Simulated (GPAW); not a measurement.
**Near-edge structure at the Si K edge of SiOs (Pm-3m)**

Aim: the near-edge shape at the Si K edge of SiOs (Pm-3m), and what the core hole does to it.

Calculated with GPAW 26.7.0; X-ray absorption from dipole matrix elements to empty bands, plane-wave PAW LDA, without spin-orbit coupling.

## Step 1: Set-up

The structure is cubic, space group Pm-3m (No. 221). Conventional cell: a = 2.938 Å, b = 2.938 Å, c = 2.938 Å, α = 90.00°, β = 90.00°, γ = 90.00°. Os has 8 Si at 2.54 Å nearest. Nearest to Si lie 8 Os at 2.54 Å. Farther neighbours are not listed.

Structure file:

```xyz
2
Lattice="2.9378 0.0000 0.0000 0.0000 2.9378 0.0000 0.0000 0.0000 2.9378" Properties=species:S:1:pos:R:3 pbc="T T T"
Os    0.0000    0.0000    0.0000
Si    1.4689    1.4689    1.4689
```

## Step 2: The field without a hole

A plain self-consistent run shows whether there is a gap, which decides the set-up of the core-hole run.

The input, scf.py:

```python
import numpy as np
from ase import Atoms
from ase.parallel import parprint, paropen
from gpaw import GPAW, PW, FermiDirac, Mixer, MixerDif, setup_paths
from gpaw.test import gen
setup_paths.insert(0, '.')
gen('Si', name='nch1s', xcname='LDA', corehole=(1, 0, 0), write_xml=True)
from gpaw.mpi import world
world.barrier()

atoms = Atoms('OsSi',
    cell=[[2.937789, 0, 0],
     [0, 2.937789, 0],
     [0, 0, 2.937789]],
    scaled_positions=[[0, 0, 0],
     [0.5, 0.5, 0.5]],
    pbc=True)
atoms.calc = calc = GPAW(legacy_gpaw=True, mode=PW(430), xc='LDA', setups={1: 'nch1s'},
    kpts={'size': (8, 8, 8), 'gamma': True}, occupations=FermiDirac(0.05),
    charge=0, mixer=Mixer(0.1, 5, 50), maxiter=150,
    convergence={'density': 0.0001}, txt='scf.txt')
energy = atoms.get_potential_energy() + calc.get_reference_energy()
ef = calc.get_fermi_level()
out = dict(energy=energy, fermi=ef, forces=atoms.get_forces().tolist())
parprint(f'all-electron energy {energy:.4f} eV, Fermi level {ef:.4f} eV')
ev = np.array([[calc.get_eigenvalues(k, s) for k in range(len(calc.get_ibz_k_points()))] for s in range(calc.get_number_of_spins())])
out['homo'], out['lumo'], out['counts'] = ev[ev < ef].max(), ev[ev > ef].min(), sorted(set((ev < ef).sum((0, 2)).tolist()))
out['filled'] = (ev[:, 0] < ef).sum(1).tolist()
import json
with paropen('out.json', 'w') as f:
    json.dump(out, f)
```

Command:

```
$ OMP_NUM_THREADS=1 mpirun -n 4 gpaw python scf.py
```

Numbers of over 12 decimals in the logs are rounded to 6 here.

Log:

```text
Input parameters:
  convergence: {density: 0.0001}
  kpts: {gamma: True,
         size: (8, 8, 8)}
  maxiter: 150
  mixer: {backend: pulay,
          beta: 0.1,
          method: separate,
          nmaxold: 5,
          weight: 50}
  mode: {ecut: 430.0,
         name: pw}
  occupations: {fixmagmom: False,
                name: fermi-dirac,
                width: 0.05}
  setups: {1: nch1s}

Initialize ...

[... PAW data sets ...]

Reference energy: -476515.864642  # eV

Spin-paired calculation

[... convergence settings ...]
Symmetries present (total): 48
  [... symmetry matrices ...]

512 k-points: 8 x 8 x 8 Monkhorst-Pack grid + [1/16,1/16,1/16]
35 k-points in the irreducible part of the Brillouin zone
       k-points in crystal coordinates                weights
   0:     0.00000000    0.00000000    0.00000000          1/512
   1:     0.12500000    0.00000000    0.00000000          6/512
   2:     0.12500000    0.12500000    0.00000000         12/512
   3:     0.12500000    0.12500000    0.12500000          8/512
   4:     0.25000000    0.00000000    0.00000000          6/512
   5:     0.25000000    0.12500000    0.00000000         24/512
   6:     0.25000000    0.12500000    0.12500000         24/512
   7:     0.25000000    0.25000000    0.00000000         12/512
   8:     0.25000000    0.25000000    0.12500000         24/512
   9:     0.25000000    0.25000000    0.25000000          8/512
          ...
  34:     0.50000000    0.50000000    0.50000000          1/512

Wave functions: Plane wave expansion
  Cutoff energy: 430.000 eV
  Number of coefficients (min, max): 480, 536
  Pulay-stress correction: 0.000000 eV/Ang^3 (de/decut=0.000000)
  Using FFTW library
  Wavefunction extrapolation:
    Improved wavefunction reuse through dual PAW basis

Occupation numbers: Fermi-Dirac:
  width: 0.0500  # eV

Eigensolver
   Davidson(niter=2)

Densities:
  Coarse grid: 15*15*15 grid
  Fine grid: 30*30*30 grid
  Total Charge: 0.000000

Density mixing:
  Method: separate
  Backend: pulay
  Linear mixing parameter: 0.1
  old densities: 5
  Width of damping distribution: 1.1
  Damping of long wavelength oscillations: 50

[... Hamiltonian set-up ...]
Number of atoms: 2
Number of atomic orbitals: 16
Number of bands in calculation: 15
Number of valence electrons: 18
Bands to converge: occupied

... initialized

Initializing position-dependent things.

Density initialized from atomic densities
Creating initial wave functions:
  15 bands from LCAO basis set

Positions:
   0 Os     0.000000    0.000000    0.000000    ( 0.0000,  0.0000,  0.0000)
   1 Si     1.468894    1.468894    1.468894    ( 0.0000,  0.0000,  0.0000)

Unit cell:
           periodic     x           y           z      points  spacing
  1. axis:    yes    2.937789    0.000000    0.000000    15     0.1959
  2. axis:    yes    0.000000    2.937789    0.000000    15     0.1959
  3. axis:    yes    0.000000    0.000000    2.937789    15     0.1959

  Lengths:   2.937789   2.937789   2.937789
  Angles:   90.000000  90.000000  90.000000

Effective grid spacing dv^(1/3) = 0.1959

iter:   1   -19.375518
iter:   2   -19.425932   -0.93  -1.29
iter:   3   -19.373748   -2.10  -1.33
iter:   4   -19.426468   -2.48  -1.76
iter:   5   -19.507175   -1.57  -1.95
iter:   6   -19.484011   -1.43  -1.62
iter:   7   -19.386805   -2.35  -1.73
iter:   8   -19.382272   -2.99  -2.30
iter:   9   -19.382286c  -4.50  -3.15
iter:  10   -19.382289c  -5.21  -3.23
iter:  11   -19.382154c  -5.37  -3.09
iter:  12   -19.382142c  -5.63  -3.47
iter:  13   -19.382142c  -7.04  -4.05c
iter:  14   -19.382141c  -7.40c -4.10c

Converged after 14 iterations.

Dipole moment: (0.000000, -0.000000, -0.000000) |e|*Ang

Energy contributions relative to reference atoms: (reference = -476515.864642)

Kinetic:        +13.536130
Potential:      -10.361038
External:        +0.000000
XC:             -22.247256
Entropy (-ST):   -0.002780
Local:           -0.308588
SIC:             +0.000000
--------------------------
Free energy:    -19.383531
Extrapolated:   -19.382141

Showing only first 2 kpts
 Kpt  Band  Eigenvalues  Occupancy
  0     7     13.54071    1.99999
  0     8     13.54071    1.99999
  0     9     16.27242    0.00000
  0    10     16.27242    0.00000

  1     7     12.76175    2.00000
  1     8     13.60330    1.99998
  1     9     15.32078    0.00000
  1    10     17.25938    0.00000

Fermi level: 14.17958

No gap
No difference between direct/indirect transitions

Forces in eV/Ang:
  0 Os   -0.00000    0.00000    0.00000
  1 Si    0.00000    0.00000    0.00000
Scalar-relativistic atomic LDA calculation for Si (Silicon, Z=14)
Core hole in 1s state (1s occupation: 2.0)
450 radial gridpoints.
|------------------------------------------------|
|------------------------------------------------|
[... the atom generator's iteration count ...]

Energy contributions:
-------------------------
Kinetic:     +289.200818
XC:           -19.595459
Potential:   -558.407745
-------------------------
Total:       -288.802385

state      eigenvalue         ekin         rmax
-----------------------------------------------
1s^2.0 :   -65.348349    92.179850        0.073
2s^2.0 :    -5.098251    13.047377        0.456
2p^6.0 :    -3.513548    12.237934        0.387
3s^2.0 :    -0.399754     1.628943        1.773
3p^2.0 :    -0.152955     1.030438        2.146
-----------------------------------------------
(units: Bohr and Hartree)

Generating PAW setup
Kinetic energy of the core from tauc = 284.492433
Cutoffs:
rc(s)=2.000
rc(p)=2.000
rc(d)=2.000
rc(vbar)=1.800
rc(comp)=2.000
rc(nct)=2.000

Kinetic energy of the core states: 283.882055
Charge: 0.0
Core electrons: 10.0
Valence electrons: 4.0
Pseudo-core charge: 0.185992
Shape function alpha=2.500
Pseudo-electron charge 4.425116
state    eigenvalue         norm
--------------------------------
3s(2) :    -0.399754     1.114161
*s    :     0.600246
3p(2) :    -0.152955     1.005401
*p    :     0.847045
*d    :     0.000000
--------------------------------

Diagonalizing with gridspacing h=0.050

state   all-electron     PAW
-------------------------------
3s:      -0.399754    -0.399911
3p:      -0.152955    -0.153089
*d:                    0.032715
*f:                    0.069217
-------------------------------
all-electron energy -476535.2468 eV, Fermi level 14.1796 eV
```

Elapsed: 6 s, on 4 MPI ranks of Arm Neoverse N1, shared host; peak memory 0.16 GiB.

The mesh shows no gap, so the system is treated as a metal and the core electron is put at the Fermi level (neutral cell).

## Step 3: Spectrum without a core hole, Si atom 2

This cheap baseline ignores the attraction of the hole: it shows the absorber's empty states as they are in the ground state. The data set with a hole of occupation 0 only carries the core orbital.

The absorber has 8 Os at 2.54 Å and 6 Si at 2.94 Å (cube and octahedron, as in bcc, site symmetry m-3m).

The input, xas.py:

```python
import numpy as np
from ase import Atoms
from ase.parallel import parprint, paropen
from gpaw import GPAW, PW, FermiDirac, Mixer, MixerDif, setup_paths
from gpaw.test import gen
setup_paths.insert(0, '.')
gen('Si', name='nch1s', xcname='LDA', corehole=(1, 0, 0), write_xml=True)
from gpaw.mpi import world
world.barrier()

atoms = Atoms('OsSi',
    cell=[[2.937789, 0, 0],
     [0, 2.937789, 0],
     [0, 0, 2.937789]],
    scaled_positions=[[0, 0, 0],
     [0.5, 0.5, 0.5]],
    pbc=True)
atoms.calc = calc = GPAW(legacy_gpaw=True, mode=PW(430), xc='LDA', setups={1: 'nch1s'},
    kpts={'size': (12, 12, 12), 'gamma': True}, occupations=FermiDirac(0.1),
    charge=0, mixer=Mixer(0.1, 5, 50), maxiter=150,
    convergence={'density': 0.0001}, txt='scf.txt')
energy = atoms.get_potential_energy() + calc.get_reference_energy()
ef = calc.get_fermi_level()
out = dict(energy=energy, fermi=ef, forces=atoms.get_forces().tolist())
parprint(f'all-electron energy {energy:.4f} eV, Fermi level {ef:.4f} eV')
ev = np.array([[calc.get_eigenvalues(k, s) for k in range(len(calc.get_ibz_k_points()))] for s in range(calc.get_number_of_spins())])
out['homo'], out['lumo'], out['counts'] = ev[ev < ef].max(), ev[ev > ef].min(), sorted(set((ev < ef).sum((0, 2)).tolist()))
out['filled'] = (ev[:, 0] < ef).sum(1).tolist()

from ase.units import Ha
from gpaw.xas import dipole_matrix_elements
nb = int(calc.get_number_of_electrons() / 2) + 23
top = nb
nscf = calc.fixed_density(kpts={'size': (10, 10, 10), 'gamma': True},
    convergence={'eigenstates': 1.0}, txt='nscf.txt')
nscf.diagonalize_full_hamiltonian(nbands=nb)
cell = atoms.cell.array
ops = [cell.T @ U.T @ np.linalg.inv(cell.T) for U in nscf.wfs.kd.symmetry.op_scc]
E = np.arange(-25, 34, 0.1)
fwhm = np.interp(E, [4, 25], [0.9, 3.5])
Y, X, zero, highest = 0, 0, 1e9, 1e9
for spin in range(nscf.get_number_of_spins()):
    wfs = nscf.wfs
    A = dipole_matrix_elements(wfs.setups[1])
    eps = np.zeros((wfs.kd.nibzkpts, nb))
    d = np.zeros((3, A.shape[1], wfs.kd.nibzkpts, nb), complex)
    for kpt in wfs.kpt_u:
        if kpt.s == spin and 1 in kpt.P_ani:
            eps[kpt.k] = kpt.eps_n * Ha
            d[:, :, kpt.k] = (kpt.weight * wfs.nspins / 2) ** 0.5 * np.inner(A, kpt.P_ani[1])
    world.sum(eps)
    world.sum(d)
    T = np.einsum('amkn,bmkn->abkn', d, d.conj()).real
    T = sum(np.einsum('ai,ijkn,bj->abkn', R, T, R) for R in ops) / len(ops)
    empty = eps > ef
    zero, highest = min(zero, eps[empty].min()), min(highest, eps[:, top - 1].min())
    lines = [(eps, T, empty)] if spin == 0 else lines + [(eps, T, empty)]
for eps, T, empty in lines:
    f = np.einsum('aakn->akn', T).reshape(3, -1)
    x = eps.ravel() - zero
    w = np.interp(x, E, fwhm) / 2.35482
    g = np.exp(-0.5 * ((E[:, None] - x) / w) ** 2) / (w * (2 * np.pi) ** 0.5)
    Y = Y + (f * empty.ravel()) @ g.T
    X = X + (f * ~empty.ravel()) @ g.T
out.update(E=E.round(2).tolist(), xas=Y.tolist(), xes=X.tolist(), zero=zero, valid=highest - zero, nk=len(eps), nb=nb)
for i in range(0, len(E), 10):
    parprint(f'{E[i]:7.2f}', *(f'{v:10.3e}' for v in Y[:, i]))
import json
with paropen('out.json', 'w') as f:
    json.dump(out, f)
```

Command:

```
$ OMP_NUM_THREADS=1 mpirun -n 4 gpaw python xas.py
```

Log:

```text
Input parameters:
  convergence: {density: 0.0001}
  kpts: {gamma: True,
         size: (12, 12, 12)}
  maxiter: 150
  mixer: {backend: pulay,
          beta: 0.1,
          method: separate,
          nmaxold: 5,
          weight: 50}
  mode: {ecut: 430.0,
         name: pw}
  occupations: {fixmagmom: False,
                name: fermi-dirac,
                width: 0.1}
  setups: {1: nch1s}

Initialize ...

[...]
*p    :     0.847045
*d    :     0.000000
--------------------------------

Diagonalizing with gridspacing h=0.050

state   all-electron     PAW
-------------------------------
3s:      -0.399754    -0.399911
3p:      -0.152955    -0.153089
*d:                    0.032715
*f:                    0.069217
-------------------------------
all-electron energy -476535.2283 eV, Fermi level 14.0561 eV
[...]
32.00  5.486e-06  5.486e-06  5.486e-06
  33.00  5.385e-06  5.385e-06  5.385e-06
[key lines of the parts left out:]
Converged after 13 iterations.
Dipole moment: (-0.000000, -0.000000, -0.000000) |e|*Ang
Free energy:    -19.370945
Fermi level: 14.05611
```

Elapsed: 18 s, on 4 MPI ranks; peak memory 0.2 GiB; 73 s of CPU time.

The Si K spectrum, Si atom 2, no core hole (energy from the lowest empty level; intensity scaled to a mean of 1 over the first 20 eV):

```
E (eV)  intensity
  -2.0       0.00
  -1.5       0.00
  -1.0       0.00
  -0.5       0.03
   0.0       0.19
   0.5       0.51
   1.0       0.90
   1.5       0.94
   2.0       0.80
   2.5       0.77
   3.0       0.84
   3.5       0.89
   4.0       0.87
   4.5       1.09
   5.0       1.30
   5.5       1.63
   6.0       2.01
   6.5       2.28
   7.0       2.00
   7.5       1.35
   8.0       0.88
   8.5       0.73
   9.0       0.81
   9.5       0.99
  10.0       1.15
  10.5       1.22
  11.0       1.16
  11.5       1.07
  12.0       1.06
  12.5       1.12
  13.0       1.14
  13.5       1.11
  14.0       1.06
  14.5       1.01
  15.0       0.98
  15.5       0.95
  16.0       0.89
  16.5       0.81
  17.0       0.73
  17.5       0.65
  18.0       0.57
  18.5       0.50
  19.0       0.43
  19.5       0.38
  20.0       0.33
  20.5       0.30
  21.0       0.29
  21.5       0.31
  22.0       0.35
  22.5       0.40
  23.0       0.48
  23.5       0.57
  24.0       0.67
  24.5       0.78
  25.0       0.89
  25.5       0.97
  26.0       1.02
  26.5       1.04
  27.0       1.03
  27.5       1.00
  28.0       0.97
  28.5       0.95
  29.0       0.94
  29.5       0.93
  30.0       0.93
  30.5       0.91
  31.0       0.90
  31.5       0.88
  32.0       0.87
```

Main maxima below 24 eV (height): 1.3 eV (0.98), 3.3 eV (0.91), 6.5 eV (2.28), 10.5 eV (1.22) and 13.0 eV (1.14). A K edge sees empty p states on the absorber.

The same matrix elements for filled bands give the Si K emission of Si atom 2 (ground-state approximation; energy from the lowest empty level, largest value 1):

```
E (eV)  emission
-24.00      0.00
-23.25      0.00
-22.50      0.00
-21.75      0.00
-21.00      0.00
-20.25      0.00
-19.50      0.00
-18.75      0.00
-18.00      0.00
-17.25      0.00
-16.50      0.00
-15.75      0.00
-15.00      0.00
-14.25      0.00
-13.50      0.01
-12.75      0.02
-12.00      0.04
-11.25      0.07
-10.50      0.09
 -9.75      0.12
 -9.00      0.15
 -8.25      0.29
 -7.50      0.72
 -6.75      0.98
 -6.00      0.72
 -5.25      0.81
 -4.50      0.43
 -3.75      0.63
 -3.00      0.69
 -2.25      0.37
 -1.50      0.26
 -0.75      0.12
  0.00      0.01
  0.75      0.00
  1.50      0.00
  2.25      0.00
  3.00      0.00
```

Emission maxima: -6.8 eV (1.00), -5.4 eV (0.85) and -3.2 eV (0.72).

## Step 4: Reference energy of the supercell

The photon energy needs a difference of total energies, so the cell and mesh of the coming hole run are first run without a hole.

scf.py: that of step 2 with these lines changed.

```diff
@@ -10,11 +10,27 @@
 
-atoms = Atoms('OsSi',
-    cell=[[2.937789, 0, 0],
-     [0, 2.937789, 0],
-     [0, 0, 2.937789]],
+atoms = Atoms('Os9Si9',
+    cell=[[2.937789, 0, 5.875578],
+     [-5.875578, 2.937789, 0],
+     [0, -5.875578, 2.937789]],
     scaled_positions=[[0, 0, 0],
-     [0.5, 0.5, 0.5]],
+     [0.44444444, 0.22222222, 0.11111111],
+     [0.33333333, 0.66666667, 0.33333333],
+     [0.22222222, 0.11111111, 0.55555556],
+     [0.88888889, 0.44444444, 0.22222222],
+     [0.11111111, 0.55555556, 0.77777778],
+     [0.77777778, 0.88888889, 0.44444444],
+     [0.66666667, 0.33333333, 0.66666667],
+     [0.55555556, 0.77777778, 0.88888889],
+     [0.38888889, 0.94444444, 0.72222222],
+     [0.83333333, 0.16666667, 0.83333333],
+     [0.72222222, 0.61111111, 0.05555556],
+     [0.61111111, 0.05555556, 0.27777778],
+     [0.27777778, 0.38888889, 0.94444444],
+     [0.5, 0.5, 0.5],
+     [0.16666667, 0.83333333, 0.16666667],
+     [0.05555556, 0.27777778, 0.38888889],
+     [0.94444444, 0.72222222, 0.61111111]],
     pbc=True)
-atoms.calc = calc = GPAW(legacy_gpaw=True, mode=PW(430), xc='LDA', setups={1: 'nch1s'},
-    kpts={'size': (8, 8, 8), 'gamma': True}, occupations=FermiDirac(0.05),
+atoms.calc = calc = GPAW(legacy_gpaw=True, mode=PW(430), xc='LDA', setups={9: 'nch1s'},
+    kpts={'size': (4, 4, 4), 'gamma': True}, occupations=FermiDirac(0.1),
     charge=0, mixer=Mixer(0.1, 5, 50), maxiter=150,
```

Command:

```
$ OMP_NUM_THREADS=1 mpirun -n 4 gpaw python scf.py
```

Log:

```text
Input parameters:
  convergence: {density: 0.0001}
  kpts: {gamma: True,
         size: (4, 4, 4)}
  maxiter: 150
  mixer: {backend: pulay,
          beta: 0.1,
          method: separate,
          nmaxold: 5,
          weight: 50}
  mode: {ecut: 430.0,
         name: pw}
  occupations: {fixmagmom: False,
                name: fermi-dirac,
                width: 0.1}
  setups: {9: nch1s}

Initialize ...

[...]
3s(2) :    -0.399754     1.114161
*s    :     0.600246
3p(2) :    -0.152955     1.005401
*p    :     0.847045
*d    :     0.000000
--------------------------------

Diagonalizing with gridspacing h=0.050

state   all-electron     PAW
-------------------------------
3s:      -0.399754    -0.399911
3p:      -0.152955    -0.153089
*d:                    0.032715
*f:                    0.069217
-------------------------------
all-electron energy -4288817.1196 eV, Fermi level 14.0880 eV
[key lines of the parts left out:]
Converged after 18 iterations.
Dipole moment: (-0.000000, -0.000000, 0.000000) |e|*Ang
Free energy:   -174.389604
Fermi level: 14.08798
```

It took 4 min on 4 MPI ranks; peak memory 0.42 GiB.

Reference energy: -4288817.120 eV with the cores included.

(Continued in part 2 of 2.)

[Banner, clock and machine lines of the logs are left out without a mark of their own.]

[Logs are printed without paths, hosts, clocks, repeated set-up lines and the standing remarks that a program may print on its own settings, such as how far it seeks lower states.]

[Hosts, paths, dates, database ids (printed as entryN), source tags and the programs' standing remarks are cut or masked in the printed files.]

[Lists of maxima count a maximum above −3 eV only where it reaches 4 % of the highest in the window and stands out from its surroundings by 2 % of it (1.5 % where it reaches 55 %); shoulders and weaker maxima are passed over, and of the rest the first, up to two pre-edge ones and the few strongest are named.]
